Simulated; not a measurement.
# SnO2 (P4_2/mnm): Zr_Sn, q = −1, part 2 of 2

One charge state (−1) of a substitutional impurity in SnO2 (P4_2/mnm), run in a cell of 72 host atoms with 1 Sn taken out and 1 Zr put in.

Plane-wave PAW DFT, r2SCAN; relaxation and single points of a defect supercell at fixed charge in a uniform background.

So far: The structure; Relaxation, r2SCAN.

**3. Levels and charges at this geometry**

Level of this step: plane-wave PAW DFT, r2SCAN; single point of a charged defect supercell on the structure relaxed with r2SCAN; PAW set soft_1.

Defect states can disperse in a cell of this size, so the energy is taken again at a 2×2×2 shifted mesh, on the relaxed structure. This run also reports how far each state near the gap is spread, and the spin density at the nuclei.

The sampling is now a 2×2×2 shifted mesh.

The input, qm1_M1.point/input.yaml:

```yaml
crystal:
  checkpoint: "../qm1_M1.relax.run"
  host: checkpoint
total_charge: -1
basis:
  ecutwfc: 500
  xc_grid: 2
hamiltonian:
  xc: r2scan
  pseudopotentials: { kind: paw, paw: { folder: soft_1 } }
kpoints:
  mp_grid: { grid: [2, 2, 2], shift: [0.5, 0.5, 0.5] }
magnetization:
  spin_polarized: true
  initial_magnetization: 1
  spin_locking: { lock_magnetization: hard }
scf:
  occupations: { method: fermi_dirac, width: 0.01 }
  max_iter: 60
output:
  forces: true
  eigenvalues: true
  charged_corrections:
    epsilon: [4.6, 4.6, 4.91]
    static_epsilon: [13.48, 13.48, 10.42]
    defect_position: [0.5, 0.5, 0.666667]
  eigenstates: { localisation: true }
  populations: true
  efg: {}
  band_densities: [{ bands: [v1, v1] }, { bands: [c1, c1] }]
  write_density: true
  write_potential: true
  volumetric_format: npy
  elf: true
checkpoint:
  read: "../qm1_M1.relax.run"
  write: "../qm1_M1.point.run"
  compress: false
  write_wavefunctions: false
  write_every: 100000
```

Run with:

```console
$ dft run input.yaml --threads 4 --pin off --max-ram 15073MiB --backend cpu --events-out ev --progress --plain --runs-dir out
```

Numbers of over 12 decimals in the logs are rounded to 6 here.

Log:

```text
[...]
crystal.checkpoint: the structure is that of <dir>, a `relax` run, at its step 5: its result, under r2scan at a charge of -1 e; 72 atoms read, 0 with a starting moment; crystal.structure_sha256 for this input is
Zr, Sn: output.efg is read without spin–orbit coupling, which moves field gradients at and beside such atoms by some per cent and up to a factor of two; PAW files take it under magnetization.noncollinear and magnetization.spin_orbit
[...]
Crystal: 72 atoms, lattice volume = 869.415 Å³
Basis set: ecut = 500 eV, 22119 PW (Γ), exchange–correlation on 144×144×144 points (8 copies of the dense FFT grid, shifted against one another)
Bands: 384, of which v1, the nominal top of the filled ones, is band 312 counted from 1 (311 counted from 0)
Symmetry: 1 space group operations
[...]
k-points: 4 of 8 (time reversal used)
[...]
Stability of the state it starts from, as read at its close in the collinear treatment: not read, because the mixer in use, unlike msr1, does not test its closes by its own steps (another_mixer); its run was given moments
Starting moments: Σ|m| = 1 μB on 72 of 72 sites; this step starts from the density that it was given
[...]
SCF iter   8: F=-170380.426706 eV  HF=-170380.426706 eV  |F-HF|=2.73e-8  |Δ(HF+E_count)|=   1.15e-8  Δρ=1.14e-6 (↑1.05e-6 ↓1.14e-6)  dr2=2.06e-8  dr2_τ=3.18e-10  dr2_m=1.57e-10  M=1.000 μB ∫|m|=1.059 μB  ethr=1.06e-11  ⟨swp⟩=7.5  Hψ=15687  notcnv=0
SCF 1 converged in 8 iterations: F = -170380.426706 eV  dr2 = 2.06e-8
[...]
this state was not tested for a lower state beside it, because the mixer in use, unlike msr1, does not test its closes by its own steps (another_mixer; see scf.mixing.algorithm and scf.lower_state_search)
SCF converged after 8 iterations
Magnetization: 1.0000 μB (312.0000 up, 311.0000 down)
Absolute magnetization: 1.0407 μB (∫|ρ↑−ρ↓|, with the PAW one-centre terms)
[...]
Per-site moments (μB) at R_I (Å): [(0.00871393, 0.847781), (0.00919662, 0.847877), (0.00842553, 0.847781), [... 69 left out ...]
Free energy (F): -170380.426706 eV
[...]
Internal energy: -170380.426706 eV  (E = F + TS)
E sigma→0 (E₀):  -170380.426706 eV
Fermi energy:    11.937688 (↑ 12.586612, ↓ 10.385174) eV
[...]
--- Forces (eV/Å), atoms counted from 1 ---
  atom   1  Sn     0.00340199    -0.00280208    -0.00278443
  atom   2  Sn    -0.00051548     0.00028706     0.00491171
  [... 15 atoms left out ...]
  atom  18  O      0.00016341     0.00020472    -0.01520100
  [... 9 atoms left out ...]
  atom  28  O     -0.00549206     0.00771104     0.01354491
  [... 5 atoms left out ...]
  atom  34  O     -0.00458579     0.00486818    -0.01383879
  [... 10 atoms left out ...]
  atom  45  O      0.00602782    -0.00579313     0.01189235
  [... 5 atoms left out ...]
  atom  51  O      0.00571153    -0.00577529    -0.00937295
  [... 1 atom left out ...]
  atom  53  O      0.01052755     0.00672713     0.02037523
  [... 2 atoms left out ...]
  atom  56  Sn     0.00064272    -0.00277363     0.00597171
  [... 5 atoms left out ...]
  atom  62  Sn     0.00092090    -0.00164470    -0.00949532
  [... 5 atoms left out ...]
  atom  68  Zr    -0.00309259    -0.00031344     0.00059117
  [... 2 atoms left out ...]
  atom  71  O      0.00282820     0.00132358     0.01392090
  [... 1 atom left out ...]
  max |Σ_I F_I| component: 7.65e-4 eV/Å
--- PAW observables at the nuclei: V_zz in 10²¹ V/m², potentials from the cell's mean, atoms counted from 1 ---
  [... 34 lines on atoms farther from the defect left out ...]
  atom  18  O  V_zz =    -6.992993   η = 0.8107   by run symmetry: allowed
            electrostatic potential = -627.204736 V   contact ρ = 2155.595644 e/Å³   contact ρ_s (e/Å³): all electrons +0.269692, valence +0.277326
  [... 18 lines on atoms farther from the defect left out ...]
  atom  28  O  V_zz =    +7.335706   η = 0.8088   by run symmetry: allowed
[...]
atom  34  O  V_zz =    +7.336084   η = 0.8089   by run symmetry: allowed
[...]
atom  45  O  V_zz =    +7.333183   η = 0.8083   by run symmetry: allowed
[...]
atom  51  O  V_zz =    +7.332564   η = 0.8089   by run symmetry: allowed
[...]
atom  53  O  V_zz =   -10.257052   η = 0.1185   by run symmetry: allowed
[...]
atom  56  Sn V_zz =    +4.388042   η = 0.5081   by run symmetry: allowed
[...]
atom  62  Sn V_zz =    +4.392150   η = 0.5066   by run symmetry: allowed
[...]
atom  68  Zr V_zz =    +8.683663   η = 0.4339   by run symmetry: allowed
[...]
atom  71  O  V_zz =    -6.986383   η = 0.8110   by run symmetry: allowed
[...]
F Makov-Payne    = n/a  (the rows are of the electrons' constant alone; dft place-levels tells what screens the charge)
[...]
--- Band table (eV; the first three rows and the last of 8) ---
[...]
[... further k-points left out ...]
--- Löwdin populations: 72 sites ---
  site symbol       q [e]    m [muB]
     0     Sn     12.1741     0.0279
     1     Sn     12.1727     0.0293
  [... 15 atoms left out ...]
    17      O      6.8312     0.0109
  [... 9 atoms left out ...]
    27      O      6.8336     0.0083
  [... 5 atoms left out ...]
    33      O      6.8337     0.0083
  [... 10 atoms left out ...]
    44      O      6.8336     0.0083
  [... 5 atoms left out ...]
    50      O      6.8335     0.0083
  [... 1 atom left out ...]
    52      O      6.8704     0.0087
  [... 2 atoms left out ...]
    55     Sn     12.1644     0.0211
  [... 5 atoms left out ...]
    61     Sn     12.1644     0.0211
  [... 5 atoms left out ...]
    67     Zr     10.3664     0.0092
  [... 2 atoms left out ...]
    70      O      6.8311     0.0109
  [... 1 atom left out ...]
  spilling = 0.005037 (of n_electrons = 623.000000)
--- Band densities, each state counted as filled ---
  window                                       electrons  max residual (eV)  cut levels
  bands: [v1, v1]                    1.000000 + 1.000000             1.8e-4           0
  bands: [c1, c1]                    1.000000 + 1.000000             5.4e-5           1
```

Elapsed: 7.9 min, on 4 threads of Arm Neoverse V1, shared host; peak memory 8.1 GiB.

Under r2SCAN at a 2×2×2 shifted mesh the largest force component on this structure is 0.02 eV/Å.

States next to the filling edge at the first k-point, on the run's own zero (eigenstates.tsv). The participation number counts the atoms that a state is spread over, of 72; bands count from 0.

| spin | band | energy (eV) | occupation | participation | largest share on | share |
| --- | --- | --- | --- | --- | --- | --- |
| down | 305 | 8.367 | 1.00 | 40.1 | O17 | 0.04 |
| down | 306 | 8.374 | 1.00 | 39.1 | O24 | 0.04 |
| down | 307 | 8.457 | 1.00 | 34.8 | O6 | 0.05 |
| down | 308 | 8.471 | 1.00 | 34.3 | O24 | 0.05 |
| down | 309 | 8.480 | 1.00 | 49.1 | O51 | 0.02 |
| down | 310 | 8.807 | 1.00 | 48.8 | O3 | 0.02 |
| down | 311 | 11.962 | 0.00 | 68.5 | Sn1 | 0.02 |
| down | 312 | 13.283 | 0.00 | 10.6 | Zr68 | 0.28 |
| down | 313 | 13.386 | 0.00 | 47.7 | Sn20 | 0.04 |
| down | 314 | 13.658 | 0.00 | 54.8 | Sn7 | 0.05 |
| down | 315 | 13.768 | 0.00 | 13.9 | Zr68 | 0.24 |
| up | 306 | 8.356 | 1.00 | 39.1 | O24 | 0.04 |
| up | 307 | 8.439 | 1.00 | 34.9 | O6 | 0.05 |
| up | 308 | 8.453 | 1.00 | 34.3 | O24 | 0.05 |
| up | 309 | 8.462 | 1.00 | 49.0 | O51 | 0.02 |
| up | 310 | 8.789 | 1.00 | 48.8 | O4 | 0.02 |
| up | 311 | 11.911 | 1.00 | 68.5 | Sn1 | 0.02 |
| up | 312 | 13.254 | 0.00 | 11.9 | Zr68 | 0.26 |
| up | 313 | 13.338 | 0.00 | 47.7 | Sn20 | 0.04 |
| up | 314 | 13.613 | 0.00 | 55.2 | Sn7 | 0.05 |
| up | 315 | 13.736 | 0.00 | 12.7 | Zr68 | 0.26 |
| up | 316 | 14.030 | 0.00 | 52.0 | Zr68 | 0.06 |

Under r2SCAN at the first k-point of a 2×2×2 shifted mesh, the highest filled state is spin up, spread over 68 of 72 atoms, and the lowest empty one, 0.05 eV above it, is spin down, spread over 68 of 72 atoms.

Valence electrons by atom (Löwdin), nearest atoms first, with the excess over far atoms of the same element, which can also hold differences between inequivalent host sites (the log counts sites from 0):

| atom | distance from the centre (Å) | electrons | excess |
| --- | --- | --- | --- |
| Zr68 | 0.01 | 10.366 | - |
| O71 | 2.08 | 6.831 | -0.039 |
| O18 | 2.08 | 6.831 | -0.039 |
| O45 | 2.09 | 6.834 | -0.036 |
| O28 | 2.09 | 6.834 | -0.036 |
| O51 | 2.09 | 6.834 | -0.037 |
| O34 | 2.10 | 6.834 | -0.036 |
| Sn62 | 3.20 | 12.164 | -0.008 |

The atoms' spheres hold 0.59 of the 1 μB, none over 0.02 μB.

Contact couplings A = (2/3) μ0 ge μB gN μN ρs / (2S h), for each element's most abundant magnetic isotope:

| atom | isotope | distance from the centre (Å) | contact spin density (e/Å³) | A (MHz) |
| --- | --- | --- | --- | --- |
| Sn2 | 119Sn | 7.45 | 6.41 | -1593.0 |
| Sn8 | 119Sn | 7.45 | 6.41 | -1592.6 |
| Sn55 | 119Sn | 5.85 | 6.08 | -1509.3 |
| Sn1 | 119Sn | 5.85 | 6.07 | -1508.5 |
| Sn37 | 119Sn | 5.86 | 5.96 | -1480.3 |
| Sn19 | 119Sn | 5.86 | 5.96 | -1480.1 |
| Sn32 | 119Sn | 4.76 | 5.88 | -1459.5 |
| Sn50 | 119Sn | 4.76 | 5.87 | -1458.3 |
| Sn20 | 119Sn | 5.74 | 5.77 | -1432.5 |
| Sn26 | 119Sn | 5.73 | 5.77 | -1432.4 |

Spin density in the ab plane at fractional z = 0.667, through the centre, with atoms of Sn and O and Zr within 0.45 Å of it.

Values in units of 1e-2 e/Å³, 13 rows by 16 columns, each cell a mean:
```
 0.1  0.3  0.1  0.0  0.0  0.0  0.2  0.2  0.1  0.4  0.1  0.0  0.0  0.0  0.1  0.2
 0.2  0.2  0.1  0.0  0.1  1.2  0.3  0.1  0.2  0.2  0.1  0.0  0.1  1.0  0.4  0.1
 0.0  0.0  0.0  0.1  0.1  0.8  0.2  0.0  0.0  0.0  0.0  0.0  0.0  0.5  0.3  0.0
 0.0  0.0  0.5  0.1  0.0  0.0  0.0  0.0  0.0  0.0  0.8  0.4  0.0  0.0  0.0  0.0
 0.1  0.2  1.4  0.5  0.0  0.1  0.0  0.0  0.0  0.1  1.3  1.0  0.0  0.0  0.1  0.2
 0.2  0.2  0.1  0.0  0.0  0.0  0.0  0.0  0.0  0.0  0.1  0.0  0.0  0.1  0.3  0.3
-0.2  0.3  0.1  0.0  0.0  0.0  0.0  0.0  0.1  0.0  0.0  0.0  0.0  0.1  0.3  0.0
 0.3  0.3  0.1  0.0  0.0  0.2  0.1  0.0  0.0  0.0  0.0  0.0  0.0  0.3  0.1  0.2
 0.1  0.1  0.0  0.0  0.4  2.3  0.3  0.0  0.0  0.0  0.1  0.0  0.1  1.5  0.5  0.0
 0.0  0.0  0.0  0.0  0.0  0.3  0.0  0.0  0.0  0.0  0.0  0.0  0.0  0.1  0.0  0.0
 0.0  0.2  1.0  0.2  0.0  0.0  0.0  0.1  0.0  0.1  1.2  0.5  0.0  0.1  0.0  0.1
 0.2  0.1  0.7  0.2  0.0  0.1  0.2  0.3  0.3  0.1  0.6  0.3  0.0  0.1  0.2  0.3
-0.1  0.2  0.1  0.0  0.0  0.1  0.3  0.1 -0.1  0.3  0.1  0.0  0.0  0.1  0.3  0.0
```
Columns run along a (9.5 Å), rows up along b (9.5 Å). Atoms in or near the plane, at fractional coordinates: Sn at (0.00, 0.00), O at (0.15, 0.15), O at (0.34, 0.35), Sn at (0.00, 0.50), O at (0.15, 0.65), O at (0.35, 0.85), Sn at (0.50, 0.00), O at (0.65, 0.15), O at (0.85, 0.35), Zr at (0.50, 0.50), O at (0.65, 0.66), O at (0.85, 0.85).

ELF of down spins in the ab plane at fractional z = 0.667, through the centre, with atoms of Sn and O and Zr within 0.45 Å of it. It is the smooth field of the valence electrons, not physical close to the nuclei.

Ten even steps from '_' (0.00) to '@' (0.84), each cell a mean:
```
____::..______..----::..______....________::==--::..__
..::....____..**@@@@##==::....::..______==%%@@@@**::..
......______==%%@@%%@@%%--......______..**@@@@%%@@**::
____________==%%%%==##@@**..__________..**@@**++@@%%--
____________::**%%%%@@@@**..____________--%%%%@@@@%%--
__..--++++--..::++%%%%##--____::==**++::..--##%%##++..
__==%%@@@@%%==....::::..____::##@@@@@@##--....::..____
..**@@@@**%%%%--____________==%%@@####@@**..__________
..++@@%%++@@@@++____________..##@@####@@##::________..
::::**@@@@@@%%--________--**==--##@@@@@@**..____....::
__..::==####==..______++@@@@@@##--++##**::______..::__
____........________..##%%--++@@==__....______......__
____::..______..==--..**@@**##%%==________::==--::..__
..::....____..**@@@@**--**%%%%++..______==%%@@%%**::..
......______==%%@@%%@@##::::..________..##@@@@%%@@**::
____________==%%%%==%%@@**..__________::##@@**++@@%%--
____________::##@@%%@@@@**..__________..==%%%%@@@@%%--
__..--++++::..::**%%%%**::____::++**==::..--##%%##==..
__==%%@@@@%%==....::::..____::##@@@@@@**::....::..____
..**@@%%**%%%%--____________--%%@@####@@**..__________
..++@@%%++@@@@==__________..::##@@**##@@##::________..
::::**@@@@@@%%--______....::::==%%@@@@@@**..____....::
__..::==####==..____..::..____..--**##++::______..::__
____........________....______........________......__
```
Columns run along a (9.5 Å), rows up along b (9.5 Å). Atoms in or near the plane, at fractional coordinates: Sn at (0.00, 0.00), O at (0.15, 0.15), O at (0.34, 0.35), Sn at (0.00, 0.50), O at (0.15, 0.65), O at (0.35, 0.85), Sn at (0.50, 0.00), O at (0.65, 0.15), O at (0.85, 0.35), Zr at (0.50, 0.50), O at (0.65, 0.66), O at (0.85, 0.85).

Electrostatic potential energy in the ab plane at fractional z = 0.667, through the centre, with atoms of Sn and O and Zr within 0.45 Å of it. With pseudopotentials it is smooth inside the atoms' cores, unlike the true potential.

Ten even steps from '0' (-33 eV) to '9' (16 eV), each cell a mean:
```
953799999973597358999998537
336899999776332478999987743
678999984126767889999621477
999999971015999999999400289
999999984138999999998722699
999999888899999999988888999
999757889999999985588899999
997202799999999940048999999
886102799998888830049999988
457546999987534674589999864
634899999974000268999998634
963799999872000048999998539
953799999973000058999998537
336899999776201478999987743
678999984127766789999621477
999999971016998999999400389
999999983138999999998622699
999999888899999999988888999
999757889999999985588899999
996102799999999840048999999
886102799999888830159999988
457546999987544664589999864
634899999984354368999998634
963799999973699458999998539
```
Columns run along a (9.5 Å; values clipped at the 3rd and 97th percentile), rows up along b (9.5 Å). Atoms in or near the plane, at fractional coordinates: Sn at (0.00, 0.00), O at (0.15, 0.15), O at (0.34, 0.35), Sn at (0.00, 0.50), O at (0.15, 0.65), O at (0.35, 0.85), Sn at (0.50, 0.00), O at (0.65, 0.15), O at (0.85, 0.35), Zr at (0.50, 0.50), O at (0.65, 0.66), O at (0.85, 0.85).

From the caveats of place-levels on the r2SCAN run of this state at a 2×2×2 shifted mesh, each cut to its opening words:

- charge −1 (1 μB): it parts from the run at its places by a charge that spreads by about 3.9 Å along one vector (1.7 Å or more is wide), by its potential at epsilon [4.6, 4.6, [...]
- charge −1 (1 μB): a band-filling correction moves a carrier to the host's band edge, which changes its energy by -1.230 eV
- charge −1 (1 μB): flagged: stability check not made

**4. What came out**

| Item | Value |
| --- | --- |
| charge | −1 |
| total moment | 1.00 μB, locked in the input |
| energy gained in the first finished relaxation of this state as set up | 1.74 eV, from the randomly displaced start |
| largest displacement from the ideal sites | 0.03 Å |
| neighbours of Zr68 | O 2.08, O 2.08, O 2.09, O 2.09, O 2.09, O 2.09 Å |
| move of Zr68 off its site | 0.00 Å |
| highest filled state at the first k-point | spin up, spread over 68 of 72 atoms |
| lowest empty state at the first k-point | 0.05 eV above it, spin down, spread over 68 of 72 atoms |

What this shows: At charge −1 the cell relaxes by 1.74 eV from its start (a figure that depends in part on that start) in its first finished relaxation; after the last one (r2SCAN) atoms stand up to 0.03 Å from the ideal sites; at the first k-point the highest filled state is spread over 68 of 72 atoms and the lowest empty one lies 0.05 eV above it. place-levels (r2SCAN) holds charge −1 at 1 μB, and puts (0/−1) at 1.81 eV (with band filling) above the valence top, with a gap of 1.80 eV. The energy fell by 1.740 eV from the randomly displaced start; against the sites as typed, O34 ends farthest off, by 0.03 Å, once the mean shift is taken out. Against a neutral run at the same places, place-levels reads the difference in charge as wide (3.94 Å where it is widest against the cell, wide from 1.66 Å); the carrier so read can be that of either run. Under r2SCAN at a 2×2×2 shifted mesh, the place-levels run that reads this state adds a band-filling term of -1.23 eV, which it does where it finds carriers beyond a band edge of the host. Under r2SCAN the spin or a carrier reads as spread out; as far as it is, those hyperfine couplings shrink as the cell grows and aren't those of a centre alone. Keep in mind: r2SCAN makes the gap too small and tends to spread out bound carriers; spin–orbit coupling, which can matter with heavy atoms, is left out.

[Logs are printed without paths, hosts, clocks, repeated set-up lines and the standing remarks that a program may print on its own settings, such as how far it seeks lower states.]

[Hosts, paths, dates, database ids (printed as entryN), source tags and the programs' standing remarks are cut or masked in the printed files.]

[A defect's name tells the site on which it was built; relaxed atoms can leave that site.]

[For some hosts the program warned that the k-mesh of the response run may be too coarse for force constants and the static dielectric constant; such warnings are not shown here.]
